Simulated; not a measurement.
## Tc of K (Im-3m) from its phonons

What Tc do the phonons of K (Im-3m) give, and how does it depend on μ*? The cell shown first is a relaxed one, from steps not shown here.

Main program and level: unnamed code; DFT r2SCAN, scalar-relativistic, plane waves, PAW, in the first sound run; inputs show where later runs differ.

## 1. The cell after earlier relaxation steps

It takes space group Im-3m (No. 229, cubic). The conventional cell has a = 5.349 Å, b = 5.349 Å, c = 5.349 Å, α = 90.00°, β = 90.00°, γ = 90.00°. K has 8 K at 4.63 Å nearest.

## 2. Coupling and resistivity: r2SCAN at its own relaxed cell

The run that gives the couplings also evaluates McMillan's and Allen and Dynes's formulas and, where asked, the Eliashberg equations, over a range of μ*.

input.yaml reads:

```yaml
crystal:
  lattice:
    - [-2.6746097069, 2.6746097069, 2.6746097069]
    - [2.6746097069, -2.6746097069, 2.6746097069]
    - [2.6746097069, 2.6746097069, -2.6746097069]
  atoms:
    - { symbol: K, position: [0.0, 0.0, 0.0] }
kpoints:
  mp_grid: { grid: [9, 9, 9] }
hamiltonian:
  xc: r2scan
scf:
  occupations: { method: methfessel_paxton, width: 0.2 }
output:
  eigenvalues: true
phonons:
  method: dfpt
  qmesh: [3, 3, 3]
  temperatures: { t_max: 1000, t_step: 50 }
  qpath:
    path:
      - [[0.0, 0.0, 0.0], [0.5, -0.5, 0.5], [0.0, 0.0, 0.5], [0.0, 0.0, 0.0], [0.25, 0.25, 0.25], [0.5, -0.5, 0.5]]
      - [[0.25, 0.25, 0.25], [0.0, 0.0, 0.5]]
    npoints: 6
  electrical_resistivity:
    mesh: [12, 12, 12]
    temperatures: [20.0, 50.0, 80.0, 100.0, 150.0, 200.0, 273.0, 300.0, 400.0, 500.0, 600.0, 800.0]
  superconductivity: { mesh: [12, 12, 12] }
```

On the command line:

```
$ dft run input.yaml --threads 16 --pin off --max-ram 122880MiB --backend cuda --events-out ev --progress --plain --runs-dir out
```

Numbers of over 12 decimals in the logs are rounded to 6 here.

Log:

```text
Engine: dft, aarch64-unknown-linux-gnu
Pseudopotentials: kind: paw
Pseudopotential: K, paw, valence charge 9, recommended cutoff 500 eV (meta_gga), K.paw
Functional definition: r2SCAN
  parameter k0 = 0.174
  parameter k1 = 0.065
  parameter a1 = 4.9479
  exchange = r2scan_x(k0 = k0, k1 = k1, a1 = a1)
  correlation = r2scan_c
[...]
Crystal: 1 atoms, lattice volume = 76.532 Å³
Basis set: ecut = 500 eV, 1961 PW (Γ), exchange–correlation on 180×180×180 points (125 copies of the dense FFT grid, shifted against one another)
Bands: 9, of which v1, the nominal top of the filled ones, is band 5 counted from 1 (4 counted from 0)
Symmetry: 48 space group operations
k-points: 75 of 729 (irreducible under 8 space group operations, time reversal used)
Non-local potential: K, projectors of the file, l = 0: 3, l = 1: 2, l = 2: 2
PAW form: soft (Blöchl's): semilocal exchange-correlation on the pseudo side does not see the compensation charge
PAW frozen core: K, regenerated for the run's functional (the file was generated under x = pbe(κ = 0.804, μ = 0.219515), c = pbe(β = 0.066725))
PAW one-centre angular grid: K, 302 points (default); XC on 160 Gauss nodes
Initial density: superposition of atomic densities (neutral atoms: chi_scale 0, normalization atom), corrected by the library's trained network
Initial wavefunctions: pseudopotential atomic-orbital guess
[...]
Functional: x = r2scan, c = r2scan; τ floored in thin density (d = 2e-4 eV/Å³)
SCF iter   1: F=—  HF=-1542.481497 eV  |F-HF|=—  |Δ(HF+E_count)|=         —  Δρ=2.16e-3  dr2=1.36e-3  dr2_τ=1.29e-4  ethr=1.77e-3  ⟨swp⟩=4.9  Hψ=4865  notcnv=0
preconditioner: auto → none  [insulator: Δε(μ)=0.133 eV  Ē_g=4.410 eV  σ=0.200 eV  W_gap=0.52  n_scr=12 (ndim 8)  ℏωp=4.2 eV  f_vac=0.000  D(μ)=0.57/eV (n_scr^D=0)  ε∞_Penn≈1.9]
SCF iter   2: F=—  HF=-1542.481600 eV  |F-HF|=—  |Δ(HF+E_count)|=   1.03e-4  S|Δr|=    0.00e0  Δρ=9.94e-4  dr2=2.34e-4  dr2_τ=1.54e-5  ethr=1.51e-5  ⟨swp⟩=2.0  Hψ=1804  notcnv=0
[...]
SCF iter   7: F=-1542.482076 eV  HF=-1542.482076 eV  |F-HF|=0.00e0  |Δ(HF+E_count)|=  1.22e-10  S|Δr|=    0.00e0  Δρ=5.63e-8  dr2=4.98e-13  dr2_τ=5.98e-13  ethr=1.00e-12  ⟨swp⟩=5.7  Hψ=3030  notcnv=0
SCF 1 converged in 7 iterations: F = -1542.482076 eV  dr2 = 4.98e-13
  greatest PAW one-centre occupation: 0.990 electrons in one spin orbital (limit 2), on the K atom at site 0 (counted from 0), in its partial waves of l = 0
[...]
DFPT response loops at Γ: preconditioner auto → Kerker (q_TF=auto, 1.910 Å⁻¹) (partly filled bands, converged f_vac=0.000); β = 1.00, the filter's whole step (`scf.mixing.beta` (0.50) is not read by the response loops under this deck's `scf.mixing.preconditioner`; to damp them name `kerker` or `kerker_dos`, under which they read `scf.mixing.beta`, and type it under 1.00, their step now; both keys bind the ground state too); Broyden in place of MSR1
[...]
NSCF: frozen V_eff on 35 k-points, pencils in batches of 32, up to order 36
[...]
NSCF: frozen V_eff on 810 k-points
[...]
DFPT response loops at q = (0, 0, 0.333333) (fractional): mixed as the last ones told, above
[...]
NSCF: frozen V_eff on 810 k-points
[...]
DFPT response loops at q = (0, 0.333333, 0.333333) (fractional): mixed as the last ones told, above
[...]
NSCF: frozen V_eff on 450 k-points
[...]
DFPT response loops at q = (0.333333, 0.333333, -0.333333) (fractional): mixed as the last ones told, above
[...]
k-points: 35 of 729
[...]
SCF iter   1: F=—  HF=-1542.481498 eV  |F-HF|=—  |Δ(HF+E_count)|=         —  Δρ=2.16e-3  dr2=1.36e-3  dr2_τ=1.29e-4  ethr=1.77e-3  ⟨swp⟩=4.7  Hψ=2258  notcnv=0
SCF iter   2: F=—  HF=-1542.481597 eV  |F-HF|=—  |Δ(HF+E_count)|=   9.91e-5  S|Δr|=    0.00e0  Δρ=9.94e-4  dr2=2.34e-4  dr2_τ=1.54e-5  ethr=1.51e-5  ⟨swp⟩=2.0  Hψ=845  notcnv=0
SCF iter   3: F=—  HF=-1542.482043 eV  |F-HF|=—  |Δ(HF+E_count)|=   4.46e-4  S|Δr|=    0.00e0  Δρ=1.62e-4  dr2=9.38e-6  dr2_τ=2.42e-6  ethr=2.60e-6  ⟨swp⟩=2.0  Hψ=441  notcnv=0
SCF iter   4: F=—  HF=-1542.482054 eV  |F-HF|=—  |Δ(HF+E_count)|=   1.12e-5  S|Δr|=    0.00e0  Δρ=1.81e-5  dr2=7.41e-8  dr2_τ=1.77e-8  ethr=1.04e-7  ⟨swp⟩=2.0  Hψ=445  notcnv=0
[...]
SCF 2 converged in 7 iterations: F = -1542.482076 eV  dr2 = 4.70e-13
[...]
SCF converged after 7 iterations
[...]
mean free path at 50 K (of a tensor a third of its trace): 487 nm by what each carries, 478 by the Fermi surface alone
  Hall coefficient in a weak field at 50 K (a third of the trace): -4.762e-10 m³/C (as a tensor it moves by 2.9 % between the two finest meshes); by each state's relaxation time: -4.825e-10 m³/C; by a constant relaxation time: -4.704e-10 m³/C
  mean free path at 80 K (of a tensor a third of its trace): 253 nm by what each carries, 250 by the Fermi surface alone
  Hall coefficient in a weak field at 80 K (a third of the trace): -4.723e-10 m³/C (as a tensor it moves by 2.8 % between the two finest meshes); by each state's relaxation time: -4.732e-10 m³/C; by a constant relaxation time: -4.704e-10 m³/C
  mean free path at 100 K (of a tensor a third of its trace): 194 nm by what each carries, 192 by the Fermi surface alone
  Hall coefficient in a weak field at 100 K (a third of the trace): -4.713e-10 m³/C (as a tensor it moves by 2.8 % between the two finest meshes); by each state's relaxation time: -4.717e-10 m³/C; by a constant relaxation time: -4.704e-10 m³/C
  mean free path at 150 K (of a tensor a third of its trace): 124 nm by what each carries, 123 by the Fermi surface alone
  Hall coefficient in a weak field at 150 K (a third of the trace): -4.707e-10 m³/C (as a tensor it moves by 2.9 % between the two finest meshes); by each state's relaxation time: -4.709e-10 m³/C; by a constant relaxation time: -4.706e-10 m³/C
  mean free path at 200 K (of a tensor a third of its trace): 91.6 nm by what each carries, 90.9 by the Fermi surface alone
  Hall coefficient in a weak field at 200 K (a third of the trace): -4.707e-10 m³/C (as a tensor it moves by 3.0 % between the two finest meshes); by each state's relaxation time: -4.709e-10 m³/C; by a constant relaxation time: -4.707e-10 m³/C
  mean free path at 273 K (of a tensor a third of its trace): 66.5 nm by what each carries, 66.0 by the Fermi surface alone
  Hall coefficient in a weak field at 273 K (a third of the trace): -4.707e-10 m³/C (as a tensor it moves by 3.1 % between the two finest meshes); by each state's relaxation time: -4.710e-10 m³/C; by a constant relaxation time: -4.708e-10 m³/C
  mean free path at 300 K (of a tensor a third of its trace): 60.4 nm by what each carries, 59.9 by the Fermi surface alone
  Hall coefficient in a weak field at 300 K (a third of the trace): -4.708e-10 m³/C (as a tensor it moves by 3.1 % between the two finest meshes); by each state's relaxation time: -4.710e-10 m³/C; by a constant relaxation time: -4.709e-10 m³/C
  mean free path at 400 K (of a tensor a third of its trace): 45.1 nm by what each carries, 44.7 by the Fermi surface alone
  Hall coefficient in a weak field at 400 K (a third of the trace): -4.709e-10 m³/C (as a tensor it moves by 3.2 % between the two finest meshes); by each state's relaxation time: -4.711e-10 m³/C; by a constant relaxation time: -4.710e-10 m³/C
  mean free path at 500 K (of a tensor a third of its trace): 35.9 nm by what each carries, 35.6 by the Fermi surface alone
  Hall coefficient in a weak field at 500 K (a third of the trace): -4.710e-10 m³/C (as a tensor it moves by 3.2 % between the two finest meshes); by each state's relaxation time: -4.712e-10 m³/C; by a constant relaxation time: -4.710e-10 m³/C
  mean free path at 600 K (of a tensor a third of its trace): 29.8 nm by what each carries, 29.5 by the Fermi surface alone
  Hall coefficient in a weak field at 600 K (a third of the trace): -4.712e-10 m³/C (as a tensor it moves by 3.2 % between the two finest meshes); by each state's relaxation time: -4.712e-10 m³/C; by a constant relaxation time: -4.711e-10 m³/C
  mean free path at 800 K (of a tensor a third of its trace): 22.2 nm by what each carries, 21.9 by the Fermi surface alone
  Hall coefficient in a weak field at 800 K (a third of the trace): -4.717e-10 m³/C (as a tensor it moves by 3.4 % between the two finest meshes); by each state's relaxation time: -4.714e-10 m³/C; by a constant relaxation time: -4.712e-10 m³/C
  the resistivity times a path that all electrons share, by the Fermi surface of the deck's mesh alone (a third of the trace): 2.295e-15 Ω·m²
  not converged in the mesh (λ; λ_tr; the resistivity at 20 K by 28.77 %; the resistivity at 50 K by 24.02 %; the resistivity at 80 K by 23.25 %; the resistivity at 100 K by 22.94 %; the resistivity at 150 K by 22.46 %; the resistivity at 200 K by 22.32 %; the resistivity at 273 K by 22.39 %; the resistivity at 300 K by 22.45 %; the resistivity at 400 K by 22.66 %; the resistivity at 500 K by 22.83 %; the resistivity [...]
  vibrations of 27 cells: unjudged by the run; compare a larger repeat
  the changes of the potential over all sites missed a rigid shift's by 0.00 % (the site terms' by 0.11 %, the kinetic term's by 0.03 %)
--- Superconductivity: potentials and phonons of a 3×3×3 supercell ---
           mesh         λ    ħω_log (meV)  μ* declared at (meV)
       12×12×12    0.1101           6.535                7.459
          6×6×6    0.1146           6.741                7.533
          3×3×3    0.1178           7.369                7.977
  λ by the species' shares of the modes' patterns: K 0.1101
  with the Fermi level up to 10.0 meV (the hardest mode) off, states and modes as they are: density of states 0.3724 to 0.3758 /eV of one spin and cell, λ 0.1101 to 0.1101
  transition temperature on the deck's mesh (K), isotropic and anisotropic, restricted to the Fermi surface (FSR) and over the full bandwidth (FBW), and the last with the density of states resolved in a narrower window:
        μ*   McMillan   Allen–Dynes      iso. FSR      iso. FBW    aniso. FSR    aniso. FBW  narrow window
      0.08      0.000         0.000    none_found    none_found    none_found    none_found     none_found
      0.10      0.000         0.000    none_found    none_found    none_found    none_found     none_found
      0.12          -             -    none_found    none_found    none_found    none_found     none_found
      0.13          -             -    none_found    none_found    none_found    none_found     none_found
      0.14          -             -    none_found    none_found    none_found    none_found     none_found
      0.16          -             -    none_found    none_found    none_found    none_found     none_found
      0.20          -             -    none_found    none_found    none_found    none_found     none_found
  none_found: no transition down to 0.1 K
  isotope coefficients −∂ln Tc/∂ln M under μ* = 0.13, the force constants as they are, of the isotropic transitions restricted to the Fermi surface and over the full bandwidth: K - and -
  not converged in the mesh (λ): between neighbouring meshes, the two finest first, λ moves by 4.10 % and 2.75 % and the anisotropic transition temperature over the full bandwidth at μ* = 0.13 by nothing (neither mesh has one) and nothing (neither mesh has one); converged means that the two finest part by at most 2.00 % and 5.00 %
  vibrations of 27 cells: unjudged by the run; compare a larger repeat
  the changes of the potential over all sites missed a rigid shift's by 0.00 % (the site terms' by 0.11 %, the kinetic term's by 0.03 %)
```

Wall time 29 s (1 × NVIDIA GB200 with 16 threads of Arm Neoverse V2, shared host); peak memory 3.4 GiB; 4.9 min of CPU time.

This step gave:

```
volume per atom                                                                : 76.53 Å³/atom
metallic on mesh                                                               : yes
gap on the k-mesh                                                              : 0 eV
zero-point energy                                                              : 0.009560 eV/cell
share of imaginary modes in the plain interpolation between solved wavevectors : 0
highest frequency, solved or plainly interpolated                              : 80.4 cm⁻¹
Debye temperature (second moment)                                              : 101 K
resistivity at 300 K                                                           : 3.83 μΩ cm
coupling constant λ                                                            : 0.1101
density of states at the Fermi level                                           : 0.3741 states/eV a spin and cell
log mean phonon energy ħω_log                                                  : 6.535 meV
transport coupling constant λ_tr                                               : 0.05743, 0.05743, 0.05743 (xx, yy, zz)
Drude plasma energy                                                            : 4.228, 4.228, 4.228 eV (xx, yy, zz)
resistivity times mean free path                                               : 22.95, 22.95, 22.95 × 10⁻¹⁶ Ω m² (xx, yy, zz)
second-moment phonon energy ħω₂                                                : 7.459 meV
coupling λ by branch                                                           : 0.0207, 0.00889, 0.0805 (branches by rank of frequency)
```

An empty cell: under 1 mK by a formula, or no transition down to the floor of the Eliashberg search. Transition temperatures:

```
  μ*  McMillan Tc (K)  Allen–Dynes Tc (K)
0.08                -                   -
 0.1                -                   -
0.12                -                   -
0.13                -                   -
0.14                -                   -
0.16                -                   -
 0.2                -                   -
```

## 3. Electron–phonon run: phonons taken to their low-smearing limit

The phonons between the solved wavevectors can be interpolated plainly or with the electrons' self-energy, which keeps Kohn anomalies.

This step: DFT PBE, scalar-relativistic, plane waves, PAW.

input.yaml reads:

```yaml
crystal:
  lattice:
    - [-2.6428927405, 2.6428927405, 2.6428927405]
    - [2.6428927405, -2.6428927405, 2.6428927405]
    - [2.6428927405, 2.6428927405, -2.6428927405]
  atoms:
    - { symbol: K, position: [0.0, 0.0, 0.0] }
kpoints:
  mp_grid: { grid: [12, 12, 12] }
hamiltonian:
  xc: pbe
scf:
  occupations: { method: methfessel_paxton, width: 0.2 }
output:
  eigenvalues: true
phonons:
  method: dfpt
  qmesh: [4, 4, 4]
  temperatures: { t_max: 1000, t_step: 50 }
  qpath:
    path:
      - [[0.0, 0.0, 0.0], [0.5, -0.5, 0.5], [0.0, 0.0, 0.5], [0.0, 0.0, 0.0], [0.25, 0.25, 0.25], [0.5, -0.5, 0.5]]
      - [[0.25, 0.25, 0.25], [0.0, 0.0, 0.5]]
    npoints: 6
  electrical_resistivity:
    mesh: [16, 16, 16]
    temperatures: [20.0, 50.0, 80.0, 100.0, 150.0, 200.0, 273.0, 300.0, 400.0, 500.0, 600.0, 800.0]
  superconductivity: { mesh: [16, 16, 16] }
  electron_occupations: {}
```

Log:

```text
[...]
Crystal: 1 atoms, lattice volume = 73.841 Å³
Basis set: ecut = 420 eV, 1481 PW (Γ), exchange–correlation on 64×64×64 points (8 copies of the dense FFT grid, shifted against one another)
Bands: 9, of which v1, the nominal top of the filled ones, is band 5 counted from 1 (4 counted from 0)
Symmetry: 48 space group operations
k-points: 72 of 1728
[...]
SCF iter   1: F=—  HF=-1537.783492 eV  |F-HF|=—  |Δ(HF+E_count)|=         —  Δρ=3.10e-4  dr2=3.54e-5  ethr=1.77e-3  ⟨swp⟩=4.9  Hψ=4545  notcnv=0
[...]
SCF iter   2: F=—  HF=-1537.783253 eV  |F-HF|=—  |Δ(HF+E_count)|=   2.39e-4  S|Δr|=    0.00e0  Δρ=2.43e-4  dr2=4.20e-5  ethr=3.93e-7  ⟨swp⟩=2.3  Hψ=1618  notcnv=0
[...]
SCF iter   9: F=-1537.783378 eV  HF=-1537.783378 eV  |F-HF|=3.41e-12  |Δ(HF+E_count)|=  7.28e-12  S|Δr|=    0.00e0  Δρ=7.37e-8  dr2=3.71e-12  ethr=1.00e-12  ⟨swp⟩=4.2  Hψ=1939  notcnv=0
SCF 1 converged in 9 iterations: F = -1537.783378 eV  dr2 = 3.71e-12
[...]
NSCF: frozen V_eff on 72 k-points, pencils in batches of 32, up to order 36
[...]
NSCF: frozen V_eff on 72 k-points
[...]
DFPT response loops at q = (0, 0, 0) (fractional): preconditioner auto → Kerker (q_TF=auto, 1.921 Å⁻¹) (partly filled bands, converged f_vac=0.000); β = 1.00, the filter's whole step (`scf.mixing.beta` (0.50) is not read by the response loops under this deck's `scf.mixing.preconditioner`; to damp them name `kerker` or `kerker_dos`, under which they read `scf.mixing.beta`, and type it under 1.00, their step now; both keys bind the ground state too); Anderson in place of MSR1; while a model of the screening serves, it and β = 1 on shorter waves in the place of filter and β
[...]
SCF iter   1: F=—  HF=-1537.783492 eV  |F-HF|=—  |Δ(HF+E_count)|=         —  Δρ=3.10e-4  dr2=3.54e-5  ethr=1.77e-3  ⟨swp⟩=4.9  Hψ=4545  notcnv=0
[...]
SCF iter   4: F=—  HF=-1537.783341 eV  |F-HF|=—  |Δ(HF+E_count)|=   1.50e-5  S|Δr|=    0.00e0  Δρ=3.65e-5  dr2=7.78e-7  ethr=8.97e-8  ⟨swp⟩=2.1  Hψ=933  notcnv=0
[...]
SCF 2 converged in 9 iterations: F = -1537.783378 eV  dr2 = 3.73e-12
[...]
SCF converged after 9 iterations
[...]
vibrations of 64 cells: unjudged by the run; compare a larger repeat
[...]
the phonons at fermi_dirac 0.1 eV with the self-energy from electron–hole pairs on 16×16×16 points, each step in 2 parts for a fine mesh, relative to a high Fermi–Dirac smearing of 1.078 eV (with one as wide about the Fermi level of the force constants' own smearing, their change differs by 14.4 % of the smaller change): λ moves by -0.5 % from that by Fourier interpolation alone
  a lower smearing would change λ by some 0.3 %
  at the force constants' own smearing the fine mesh and the k-points of their solves give squared frequencies that differ by 2.7 % of the larger at the most, at (0, 0, 0.25)
--- Superconductivity: potentials and phonons of a 4×4×4 supercell, these at fermi_dirac 0.1 eV ---
           mesh         λ    ħω_log (meV)  μ* declared at (meV)
       16×16×16    0.1380           6.045                7.001
          8×8×8    0.1418           6.199                7.071
          4×4×4    0.1514           6.193                7.144
  λ by the species' shares of the modes' patterns: K 0.1380
[...]
0.08      0.000         0.000    none_found    none_found    none_found    none_found     none_found
      0.10      0.000         0.000    none_found    none_found    none_found    none_found     none_found
      0.12      0.000         0.000    none_found    none_found    none_found    none_found     none_found
      0.13          -             -    none_found    none_found    none_found    none_found     none_found
      0.14          -             -    none_found    none_found    none_found    none_found     none_found
      0.16          -             -    none_found    none_found    none_found    none_found     none_found
      0.20          -             -    none_found    none_found    none_found    none_found     none_found
  none_found: no transition down to 0.1 K
[...]
vibrations of 64 cells: unjudged by the run; compare a larger repeat
[...]
a lower smearing would change λ by some 0.3 %
[...]
```

It took 24 s on 1 × NVIDIA GB200 with 16 threads; peak memory 5.6 GiB.

Numbers from this step:

```
volume per atom                                   : 73.84 Å³/atom
zero-point energy                                 : 0.009287 eV/cell
highest frequency, solved or plainly interpolated : 76.33 cm⁻¹
Debye temperature (second moment)                 : 99 K
resistivity at 300 K                              : 6.969 μΩ cm
coupling constant λ                               : 0.138
density of states at the Fermi level              : 0.3893 states/eV a spin and cell
log mean phonon energy ħω_log                     : 6.045 meV
transport coupling constant λ_tr                  : 0.1017, 0.1017, 0.1017 (xx, yy, zz)
Drude plasma energy                               : 4.144, 4.144, 4.144 eV (xx, yy, zz)
resistivity times mean free path                  : 22.51, 22.51, 22.51 × 10⁻¹⁶ Ω m² (xx, yy, zz)
second-moment phonon energy ħω₂                   : 7.001 meV
coupling λ by branch                              : 0.0361, 0.0184, 0.0836 (branches by rank of frequency)
```

An empty cell: under 1 mK by a formula, or no transition down to the floor of the Eliashberg search. Transition temperatures:

```
  μ*  McMillan Tc (K)  Allen–Dynes Tc (K)
0.08                -                   -
 0.1                -                   -
0.12                -                   -
0.13                -                   -
0.14                -                   -
0.16                -                   -
 0.2                -                   -
```

(Continued in part 2 of 2.)

[Logs are printed without paths, hosts, clocks, repeated set-up lines and the standing remarks that a program may print on its own settings, such as how far it seeks lower states.]

[Hosts, paths, dates, database ids (printed as entryN), source tags and the programs' standing remarks are cut or masked in the printed files.]
